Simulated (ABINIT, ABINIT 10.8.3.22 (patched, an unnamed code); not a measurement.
**A GW run on CsBr (Pm-3m) in ABINIT, with inputs changed**

A base run on CsBr (Pm-3m), then changed inputs.

Main program and level: ABINIT 10.8.3.22 (patched build); PBE and many-body steps on it, plane waves.

The database entry behind the starting cell differs from later determinations by our own check (0.1 to 0.3 % short, probably kX units), so it need not match the best structure at ambient conditions.

## 1. Starting point

It takes space group Pm-3m (No. 221, cubic). The conventional cell has a = 4.286 Å, b = 4.286 Å, c = 4.286 Å, α = 90.00°, β = 90.00°, γ = 90.00°. Cs has 8 Br at 3.71 Å nearest. Nearest to Br lie 8 Cs at 3.71 Å. Farther neighbours and most contacts between anions are not listed.

The cell and positions come from the Crystallography Open Database and are kept as given unless a step says otherwise. Spin-orbit coupling is left out unless a step names it.

## 2. Screening, 2×2×2 mesh, 60 bands, screening to 114.3 eV

This step: ABINIT 10.8.3.22 (patched build); RPA screening on PBE, plane waves, norm-conserving pseudopotentials.

The RPA dielectric matrix is built and inverted for each q.

The input, run.abi:

```
acell 3*1.0 Angstrom
rprim 
  4.286000000000 0.000000000000 0.000000000000
  0.000000000000 4.286000000000 0.000000000000
  0.000000000000 0.000000000000 4.286000000000
ntypat 2
znucl 55 35
natom 2
typat 1 2
xred 
  0.000000000000 0.000000000000 0.000000000000
  0.500000000000 0.500000000000 0.500000000000
pp_dirpath "pseudos"
pseudos "Cs.upf, Br.upf"
ecut 19
ngkpt 2 2 2
nshiftk 1
shiftk 0 0 0
kptopt 1
chksymbreak 0
istwfk *1
occopt 1
irdwfk 1
optdriver 3
nband 60
ecuteps 4.2
inclvkb 2
awtr 1
symchi 1
indata_prefix "in"
outdata_prefix "out"
tmpdata_prefix "tmp"
```

Launch:

```sh
$ abinit run.abi > log
```

Output:

```text
.Version 10.8.3.22 of ABINIT. v10.8.2 released Aug 2026.

 Symmetries : space group Pm -3 m (#221); Bravais cP (primitive cubic)
[... echo of the input left out ...]
== DATASET  1 ==================================================================
-   mpi_nproc: 1, omp_nthreads: -1 (-1 if OMP is not activated)

--- !DatasetInfo
iteration_state: {dtset: 1, }
dimensions: {natom: 2, nkpt: 4, mband: 60, nsppol: 1, nspinor: 1, nspden: 1, mpw: 2176, }
cutoff_energies: {ecut:  19.0, pawecutdg:  -1.0, }
electrons: {nelect:   1.60000000E+01, charge:   0.00000000E+00, occopt:   1.00000000E+00, tsmear:   1.00000000E-02, }

 SCREENING: Calculation of the susceptibility and dielectric matrices

 Based on a program developped by R.W. Godby, V. Olevano, G. Onida, and L. Reining.
 Incorporated in ABINIT by V. Olevano, G.-M. Rignanese, and M. Torrent.
.Using double precision arithmetic ; gwpc =  8

[... cell and pseudopotentials left out ...]
--------------------------------------------------------------------------------

 ==== K-mesh for the wavefunctions ====
 Number of points in the irreducible wedge :     4
[... list of points left out ...]
 Together with 48 symmetry operations and time-reversal symmetry
 yields     8 points in the full Brillouin Zone.

 ==== Q-mesh for the screening function ====
 Number of points in the irreducible wedge :     4
[... list of points left out ...]
 Together with 48 symmetry operations and time-reversal symmetry
 yields     8 points in the full Brillouin Zone.

 setmesh: FFT mesh size selected  =    24x   24x   24
          total number of points  =        13824

 vcoul_init : cutoff-mode = AUXILIARY_FUNCTION
 q-points for optical limit:   1
     1)      0.000010    0.000020    0.000030

- screening: taking advantage of time-reversal symmetry
- Maximum band index for partially occupied states nbvw = 8
- Remaining bands to be divided among processors   nbcw = 52
- Number of bands treated by each node ~52

 Number of electrons calculated from density =   16.0000; Expected =   16.0000
 average of density, n =  0.030114
 r_s =    1.9940
 omega_plasma =   16.7394 [eV]

 calculating chi0 at frequencies [eV] :
  1    0.000000E+00    0.000000E+00
  2    0.000000E+00    1.673937E+01

--------------------------------------------------------------------------------
  q-point number  1        q = ( 0.000000, 0.000000, 0.000000) [r.l.u.]
--------------------------------------------------------------------------------
[... chi0 elements left out ...]
 For q-point:  0.000010 0.000020 0.000030
  dielectric constant =   3.3766
  dielectric constant without local fields =   3.9758

  Average fulfillment of the sum rule on Im[epsilon] for q-point    1 :     70.91  [%]
[... wings left out ...]
  q-point number  2        q = ( 0.500000, 0.000000, 0.000000) [r.l.u.]
--------------------------------------------------------------------------------
[... chi0 elements left out ...]
  Average fulfillment of the sum rule on Im[epsilon] for q-point    2 :     83.58  [%]

 [... 2 further q-points ...]
```

It took 9.3 s on 1 MPI rank of Arm Neoverse N1, shared host; peak memory 0.12 GiB.

This step gave:

```yaml
eps_infinity_with_local_fields_on_this_mesh_along_the_program_s_q_direction: 3.377
the_same_without_local_fields: 3.976
plasma_frequency: 16.74 eV
plane_waves_in_the_screening_matrix: 203
```

Local fields lower ε∞ by 15 %. On a Γ-centred mesh this coarse the value itself is usually too large, while a short band sum pulls it down.

## 3. Base

The self-energy is evaluated for the states that the input lists, and the levels follow from it, in one-shot runs by the linearised quasiparticle equation.

This step: G0W0 on PBE, plane waves, norm-conserving pseudopotentials.

Edit run.abi of step 2 so:

```diff
@@ -23,8 +23,15 @@
 irdwfk 1
-optdriver 3
+optdriver 4
 nband 60
+gwcalctyp 0
+ecutsigx 19
+symsigma 1
+nkptgw 1
+kptgw 
+  0.0000000000 0.0000000000 0.0000000000
+bdgw 
+  6 11
 ecuteps 4.2
-inclvkb 2
-awtr 1
-symchi 1
+irdscr 1
+ppmodel 1
 indata_prefix "in"
```

Launch:

```sh
$ abinit run.abi > log
```

Output:

```text
.Version 10.8.3.22 of ABINIT. v10.8.2 released Aug 2026.

 Symmetries : space group Pm -3 m (#221); Bravais cP (primitive cubic)
[... echo of the input left out ...]
== DATASET  1 ==================================================================
-   mpi_nproc: 1, omp_nthreads: -1 (-1 if OMP is not activated)

--- !DatasetInfo
iteration_state: {dtset: 1, }
dimensions: {natom: 2, nkpt: 4, mband: 60, nsppol: 1, nspinor: 1, nspden: 1, mpw: 2176, }
cutoff_energies: {ecut:  19.0, pawecutdg:  -1.0, }
electrons: {nelect:   1.60000000E+01, charge:   0.00000000E+00, occopt:   1.00000000E+00, tsmear:   1.00000000E-02, }

 SIGMA: Calculation of the GW corrections

 Based on a program developped by R.W. Godby, V. Olevano, G. Onida, and L. Reining.
 Incorporated in ABINIT by V. Olevano, G.-M. Rignanese, and M. Torrent.
.Using double precision arithmetic ; gwpc =  8

[... cell and pseudopotentials left out ...]
--------------------------------------------------------------------------------

 ==== K-mesh for the wavefunctions ====
 Number of points in the irreducible wedge :     4
[... list of points left out ...]
 Together with 48 symmetry operations and time-reversal symmetry
 yields     8 points in the full Brillouin Zone.

 ==== Q-mesh for screening function ====
 Number of points in the irreducible wedge :     4
[... list of points left out ...]
 Together with 48 symmetry operations and time-reversal symmetry
 yields     8 points in the full Brillouin Zone.

 vcoul_init : cutoff-mode = AUXILIARY_FUNCTION
 q-points for optical limit:   1
     1)      0.000010    0.000020    0.000030
 setmesh: FFT mesh size selected  =    32x   32x   32
          total number of points  =        32768

 Number of electrons calculated from density =   16.0000; Expected =   16.0000
 average of density, n =  0.030114
 r_s =    1.9940
 omega_plasma =   16.7394 [eV]

 === KS Band Gaps ===
  >>>> For spin  1
   Minimum direct gap =   4.5267 [eV], located at k-point      :   0.0000  0.0000  0.0000
   Fundamental gap    =   4.5267 [eV], Top of valence bands at :   0.0000  0.0000  0.0000
                                       Bottom of conduction at :   0.0000  0.0000  0.0000
 SIGMA fundamental parameters:
 PLASMON POLE MODEL  1
 number of plane-waves for SigmaX                 2103
 number of plane-waves for SigmaC and W            203
 number of plane-waves for wavefunctions          2103
 number of bands                                    60
 number of independent spin polarizations            1
 number of spinorial components                      1
 number of k-points in IBZ                           4
 number of q-points in IBZ                           4
 number of symmetry operations                      48
 number of k-points in BZ                            8
 number of q-points in BZ                            8
 number of frequencies for dSigma/dE                 9
 frequency step for dSigma/dE [eV]                0.25
 number of omega for Sigma on real axis              0
 max omega for Sigma on real axis  [eV]           0.00
 zcut for avoiding poles [eV]                     0.10

 EPSILON^-1 parameters (SCR file):
 dimension of the eps^-1 matrix on file            203
 dimension of the eps^-1 matrix used               203
 number of plane-waves for wavefunctions          2103
 number of bands                                    60
 number of q-points in IBZ                           4
 number of frequencies                               2
 number of real frequencies                          1
 number of imag frequencies                          1

 matrix elements of self-energy operator (all in [eV])

 Perturbative Calculation

--- !SelfEnergy_ee
iteration_state: {dtset: 1, }
kpoint     : [   0.000,    0.000,    0.000, ]
spin       : 1
KS_gap     :    4.527
QP_gap     :    6.265
Delta_QP_KS:    1.738
data: !SigmaeeData |
     Band     E0 <VxcDFT>   SigX SigC(E0)      Z dSigC/dE  Sig(E)    E-E0       E
        6   1.366 -12.789 -16.375   2.444   0.816  -0.225 -13.721  -0.932   0.433
        7   1.366 -12.789 -16.375   2.444   0.816  -0.225 -13.721  -0.932   0.433
        8   1.366 -12.789 -16.375   2.444   0.816  -0.225 -13.721  -0.932   0.433
        9   5.892  -7.224  -3.143  -3.134   0.851  -0.175  -6.418   0.806   6.699
       10   6.295  -7.280  -3.266  -2.999   0.845  -0.183  -6.421   0.858   7.153
       11   6.295  -7.280  -3.266  -2.999   0.845  -0.183  -6.421   0.858   7.153

== END DATASET(S) ==============================================================
================================================================================

 -outvars: echo values of variables after computation  --------
           etotal      0.0000000000E+00
            nband          60
             nkpt           4
          spgroup         221
 [... the other variables as echoed above ...]

 Calculation completed.
```

Run time: 8.2 s. Hardware: 1 MPI rank; peak memory 0.13 GiB.

Numbers from this step:

```yaml
g0w0_gap_on_the_points_computed: 6.266 eV
starting_gap_on_the_mesh: 4.527 eV
k_of_the_valence_top: 0, 0, 0
k_of_the_conduction_bottom: 0, 0, 0
z_at_the_valence_top: 0.816
z_at_the_conduction_bottom: 0.851
least_direct_g0w0_gap_on_the_computed_points: 6.266 eV
```

The gap on the mesh goes from 4.53 eV to 6.27 eV, a correction of +1.74 eV.

## 4. Broadening of the poles

Edit run.abi of step 3 so:

```diff
@@ -36,2 +36,3 @@
 ppmodel 1
+zcut 0.5 eV
 indata_prefix "in"
```

Launch:

```sh
$ abinit run.abi > log
```

Output:

```text
.Version 10.8.3.22 of ABINIT. v10.8.2 released Aug 2026.

 Symmetries : space group Pm -3 m (#221); Bravais cP (primitive cubic)
[... echo of the input left out ...]
== DATASET  1 ==================================================================
-   mpi_nproc: 1, omp_nthreads: -1 (-1 if OMP is not activated)

--- !DatasetInfo
iteration_state: {dtset: 1, }
dimensions: {natom: 2, nkpt: 4, mband: 60, nsppol: 1, nspinor: 1, nspden: 1, mpw: 2176, }
cutoff_energies: {ecut:  19.0, pawecutdg:  -1.0, }
electrons: {nelect:   1.60000000E+01, charge:   0.00000000E+00, occopt:   1.00000000E+00, tsmear:   1.00000000E-02, }

 SIGMA: Calculation of the GW corrections

 Based on a program developped by R.W. Godby, V. Olevano, G. Onida, and L. Reining.
 Incorporated in ABINIT by V. Olevano, G.-M. Rignanese, and M. Torrent.
.Using double precision arithmetic ; gwpc =  8

[... cell and pseudopotentials left out ...]
--------------------------------------------------------------------------------

 ==== K-mesh for the wavefunctions ====
 Number of points in the irreducible wedge :     4
[... list of points left out ...]
 Together with 48 symmetry operations and time-reversal symmetry
 yields     8 points in the full Brillouin Zone.

 ==== Q-mesh for screening function ====
 Number of points in the irreducible wedge :     4
[... list of points left out ...]
 Together with 48 symmetry operations and time-reversal symmetry
 yields     8 points in the full Brillouin Zone.

 vcoul_init : cutoff-mode = AUXILIARY_FUNCTION
 q-points for optical limit:   1
     1)      0.000010    0.000020    0.000030
 setmesh: FFT mesh size selected  =    32x   32x   32
          total number of points  =        32768

 Number of electrons calculated from density =   16.0000; Expected =   16.0000
[...]
number of k-points in BZ                            8
 number of q-points in BZ                            8
 number of frequencies for dSigma/dE                 9
 frequency step for dSigma/dE [eV]                0.25
 number of omega for Sigma on real axis              0
 max omega for Sigma on real axis  [eV]           0.00
 zcut for avoiding poles [eV]                     0.50

 EPSILON^-1 parameters (SCR file):
 dimension of the eps^-1 matrix on file            203
 dimension of the eps^-1 matrix used               203
 number of plane-waves for wavefunctions          2103
 number of bands                                    60
 number of q-points in IBZ                           4
 number of frequencies                               2
 number of real frequencies                          1
 number of imag frequencies                          1

 matrix elements of self-energy operator (all in [eV])

 Perturbative Calculation

--- !SelfEnergy_ee
iteration_state: {dtset: 1, }
kpoint     : [   0.000,    0.000,    0.000, ]
spin       : 1
KS_gap     :    4.527
QP_gap     :    6.265
Delta_QP_KS:    1.738
data: !SigmaeeData |
     Band     E0 <VxcDFT>   SigX SigC(E0)      Z dSigC/dE  Sig(E)    E-E0       E
        6   1.366 -12.789 -16.375   2.444   0.816  -0.225 -13.721  -0.932   0.433
        7   1.366 -12.789 -16.375   2.444   0.816  -0.225 -13.721  -0.932   0.433
        8   1.366 -12.789 -16.375   2.444   0.816  -0.225 -13.721  -0.932   0.433
        9   5.892  -7.224  -3.143  -3.134   0.851  -0.175  -6.418   0.806   6.699
       10   6.295  -7.280  -3.266  -2.999   0.845  -0.183  -6.421   0.858   7.153
       11   6.295  -7.280  -3.266  -2.999   0.845  -0.183  -6.421   0.858   7.153

== END DATASET(S) ==============================================================
================================================================================

 -outvars: echo values of variables after computation  --------
           etotal      0.0000000000E+00
            nband          60
             nkpt           4
          spgroup         221
 [... the other variables as echoed above ...]

 Calculation completed.
```

Wall time 8.3 s (1 MPI rank); peak memory 0.13 GiB.

Numbers from this step:

| Item | Value |
| --- | --- |
| G0W0 gap on the points computed | 6.266 eV |
| starting gap on the mesh | 4.527 eV |
| k of the valence top | 0, 0, 0 |
| k of the conduction bottom | 0, 0, 0 |
| Z at the valence top | 0.816 |
| Z at the conduction bottom | 0.851 |
| least direct G0W0 gap on the computed points | 6.266 eV |

Against G0W0 in ABINIT (2×2×2 mesh, 60 bands, screening to 114.3 eV, Godby-Needs plasmon pole), the gap moves by +0.000 eV.

## 5. Screening cutoff above the file's

Edit run.abi of step 4 so:

```diff
@@ -33,6 +33,5 @@
   6 11
-ecuteps 4.2
+ecuteps 16.8
 irdscr 1
 ppmodel 1
-zcut 0.5 eV
 indata_prefix "in"
```

Launch:

```sh
$ abinit run.abi > log
```

Output:

```text
.Version 10.8.3.22 of ABINIT. v10.8.2 released Aug 2026.

 Symmetries : space group Pm -3 m (#221); Bravais cP (primitive cubic)
[... echo of the input left out ...]
== DATASET  1 ==================================================================
-   mpi_nproc: 1, omp_nthreads: -1 (-1 if OMP is not activated)

--- !DatasetInfo
iteration_state: {dtset: 1, }
dimensions: {natom: 2, nkpt: 4, mband: 60, nsppol: 1, nspinor: 1, nspden: 1, mpw: 2176, }
cutoff_energies: {ecut:  19.0, pawecutdg:  -1.0, }
electrons: {nelect:   1.60000000E+01, charge:   0.00000000E+00, occopt:   1.00000000E+00, tsmear:   1.00000000E-02, }

 SIGMA: Calculation of the GW corrections

 Based on a program developped by R.W. Godby, V. Olevano, G. Onida, and L. Reining.
 Incorporated in ABINIT by V. Olevano, G.-M. Rignanese, and M. Torrent.
.Using double precision arithmetic ; gwpc =  8

[... cell and pseudopotentials left out ...]
--------------------------------------------------------------------------------

 ==== K-mesh for the wavefunctions ====
 Number of points in the irreducible wedge :     4
[... list of points left out ...]
 Together with 48 symmetry operations and time-reversal symmetry
 yields     8 points in the full Brillouin Zone.

 ==== Q-mesh for screening function ====
 Number of points in the irreducible wedge :     4
[... list of points left out ...]
 Together with 48 symmetry operations and time-reversal symmetry
 yields     8 points in the full Brillouin Zone.

 vcoul_init : cutoff-mode = AUXILIARY_FUNCTION
 q-points for optical limit:   1
     1)      0.000010    0.000020    0.000030
 setmesh: FFT mesh size selected  =    32x   32x   32
          total number of points  =        32768

 Number of electrons calculated from density =   16.0000; Expected =   16.0000
[...]
number of k-points in BZ                            8
 number of q-points in BZ                            8
 number of frequencies for dSigma/dE                 9
 frequency step for dSigma/dE [eV]                0.25
 number of omega for Sigma on real axis              0
 max omega for Sigma on real axis  [eV]           0.00
 zcut for avoiding poles [eV]                     0.10

 EPSILON^-1 parameters (SCR file):
 dimension of the eps^-1 matrix on file            203
 dimension of the eps^-1 matrix used               203
 number of plane-waves for wavefunctions          2103
 number of bands                                    60
 number of q-points in IBZ                           4
 number of frequencies                               2
 number of real frequencies                          1
 number of imag frequencies                          1

 matrix elements of self-energy operator (all in [eV])

 Perturbative Calculation

--- !SelfEnergy_ee
iteration_state: {dtset: 1, }
kpoint     : [   0.000,    0.000,    0.000, ]
spin       : 1
KS_gap     :    4.527
QP_gap     :    6.265
Delta_QP_KS:    1.738
data: !SigmaeeData |
     Band     E0 <VxcDFT>   SigX SigC(E0)      Z dSigC/dE  Sig(E)    E-E0       E
        6   1.366 -12.789 -16.375   2.444   0.816  -0.225 -13.721  -0.932   0.433
        7   1.366 -12.789 -16.375   2.444   0.816  -0.225 -13.721  -0.932   0.433
        8   1.366 -12.789 -16.375   2.444   0.816  -0.225 -13.721  -0.932   0.433
        9   5.892  -7.224  -3.143  -3.134   0.851  -0.175  -6.418   0.806   6.699
       10   6.295  -7.280  -3.266  -2.999   0.845  -0.183  -6.421   0.858   7.153
       11   6.295  -7.280  -3.266  -2.999   0.845  -0.183  -6.421   0.858   7.153

== END DATASET(S) ==============================================================
================================================================================

 -outvars: echo values of variables after computation  --------
           etotal      0.0000000000E+00
            nband          60
             nkpt           4
          spgroup         221
 [... the other variables as echoed above ...]

 Calculation completed.
```

Elapsed: 8.2 s, on 1 MPI rank; peak memory 0.13 GiB.

The run ended normally, though the input holds a fault or crude settings.

The fault put into this input: screening cutoff above the file's. It printed a gap of 6.27 eV, the value of the sound run: the program fell back on what its files hold, so an unchanged gap is no proof of convergence.

## 6. The runs together

Times are wall times on 1 MPI rank of Arm Neoverse N1, shared host, good to a factor of about two. A run's time includes the screening step that it read.

```csv
run,mesh,bands,screening cutoff (eV),DFT gap (eV),gap on the mesh (eV),direct (eV),ε∞ used,time
base,2×2×2,60,114.3,4.527,6.266,6.266,3.38,18 s
broadening of the poles,2×2×2,60,114.3,4.527,6.266,6.266,3.38,18 s
```

## 7. Results

```json
{
 "base": "6.266 eV",
 "broadening of the poles": "6.266 eV",
 "known limits": "not at the basis limit; no spin-orbit coupling; coarse k mesh"
}
```

What this shows: Broadening of the poles: no change against base (keys changed: zcut). Bands and cutoff are finite, so the gap is not at the basis limit. The miss can reach some tenths of an eV and take either sign; the mesh is an error of its own. In the G0W0 runs levels were corrected at 1 k point alone, so a gap called «on the mesh» is the least over those, and an edge elsewhere would be missed. The 2×2×2 mesh is coarse for this cell, which bears on the long-range parts of exchange and screening. The many-body steps are scalar-relativistic: spin-orbit coupling is not in them.

[Paths, hosts, dates, memory and timing lines, banners, echoed tables and standing remarks are left out of the program output.]

[Logs are printed without paths, hosts, clocks, repeated set-up lines and the standing remarks that a program may print on its own settings, such as how far it seeks lower states.]

[Runs of the session that timed out or met a known fault of the program may be left out.]

[Hosts, paths, dates, database ids (printed as entryN), source tags and the programs' standing remarks are cut or masked in the printed files.]

[G0W0 gaps are taken among the corrected bands and points alone; a level outside them can change the order at an edge.]

[Where the unnamed code stands beside ABINIT at settings called matched, ABINIT's density can come from a denser mesh and the files from another edition; pairs whose starting gaps differed by over 0.03 eV were left out, so agreement reads better than it is.]
